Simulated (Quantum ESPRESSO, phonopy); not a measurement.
# HfO2: gap against volume, fitted and tested on a withheld row

System: HfO2, 1 Hf and 2 O in the cell, space group Fm-3m. From the study “Grüneisen parameters and expansion of HfO2 (Fm-3m)”.

Method: DFT PBE, scalar-relativistic, plane waves, GBRV ultrasoft pseudopotentials (Quantum ESPRESSO 7.5). Settings shared by all rows: cutoff 45 Ry. Imaginary modes appear at V/V0 = 0.97, 0.985, 1, 1.015, 1.03 and 1.05, so too few stable volumes remain for a free-energy fit. The printed pressures lie 0.31 GPa below −dE/dV of the same runs on average, in a series that spans 19 GPa: energy and stress disagree, as they do when the basis is incomplete, so the pressures are not converged. The supercell is small, so only a few wavevectors are exact.

Computed values, one withheld:

| volume (Å³/atom) | gap (eV) |
| --- | --- |
| 10.61 | 3.903 |
| 10.774 | 3.862 |
| 10.938 | 3.821 |
| 11.102 | 3.780 |
| 11.266 | 3.740 |
| 11.485 | ? |

Q: Choose a law, fit it, and give the withheld gap (volume = 11.485 Å³/atom).

**Law.** While the same band edges bound the gap, it moves smoothly with the deformation; a parabola in u = ln(V/11.102) holds the slope and its change. In symbols, E_g = c0 + c1 u + c2 u², with gap in eV.

**Fit.** Least squares on 5 rows gives c0 = 3.78026, c1 = -2.74278 and c2 = -0.7308.

| volume (Å³/atom) | u | computed | fit | computed − fit |
| --- | --- | --- | --- | --- |
| 10.61 | -0.045328 | 3.903 | 3.9031 | -0.0001 |
| 10.774 | -0.029989 | 3.862 | 3.8619 | 0.0001 |
| 10.938 | -0.014882 | 3.821 | 3.8209 | 0.0001 |
| 11.102 | 0 | 3.780 | 3.7803 | -0.0003 |
| 11.266 | 0.014664 | 3.740 | 3.7399 | 0.0001 |

The slope at u = 0 is -2.74 eV per unit of ln V, the volume deformation potential of the gap.

**Prediction.** At volume = 11.485 Å³/atom, u = 0.033917, so the law predicts 3.6864 eV. The computed value is 3.687 eV, within one unit of its last digit of the prediction. The row lies beyond the fitted rows, so this is an extrapolation. The miss is of the size of the rounding of the printed values.

Measured cost of this study's runs, whether or not they are used above (PBE, HfO2, cutoff 45 Ry), on shared hosts:

| program | run | atoms | k-mesh | supercell | hardware | runs | wall time |
| --- | --- | --- | --- | --- | --- | --- | --- |
| Quantum ESPRESSO's pw.x | SCF | 3 | 6×6×6 | – | 4 MPI ranks of Arm Neoverse V1 | 1 | 3.4 s |
| Quantum ESPRESSO's pw.x | cell relaxation | 3 | 8×8×8 | – | 4 MPI ranks of Arm Neoverse V1 | 1 | 26 s |
| Quantum ESPRESSO's pw.x | SCF | 3 | 8×8×8 | – | 4 MPI ranks of Arm Neoverse V1 | 6 | 7 to 8.2 s each |
| Quantum ESPRESSO's ph.x | phonons by linear response | 3 | 8×8×8 | – | 4 MPI ranks of Arm Neoverse V1 | 6 | 1.8 to 1.9 min each |
| Quantum ESPRESSO's pw.x | SCF | 24 in the unit cell | 3×3×3 | 2×2×2 | 2 MPI ranks of Arm Neoverse V1 | 7 | 4.7 to 5.8 min each |

Each time is that of one step. Some steps read the files of earlier runs, which need not all be listed here.

[Hosts, paths, dates, database ids (printed as entryN), source tags and the programs' standing remarks are cut or masked in the printed files.]

[A step with changed settings may run another functional than the one named; its input shows which.]
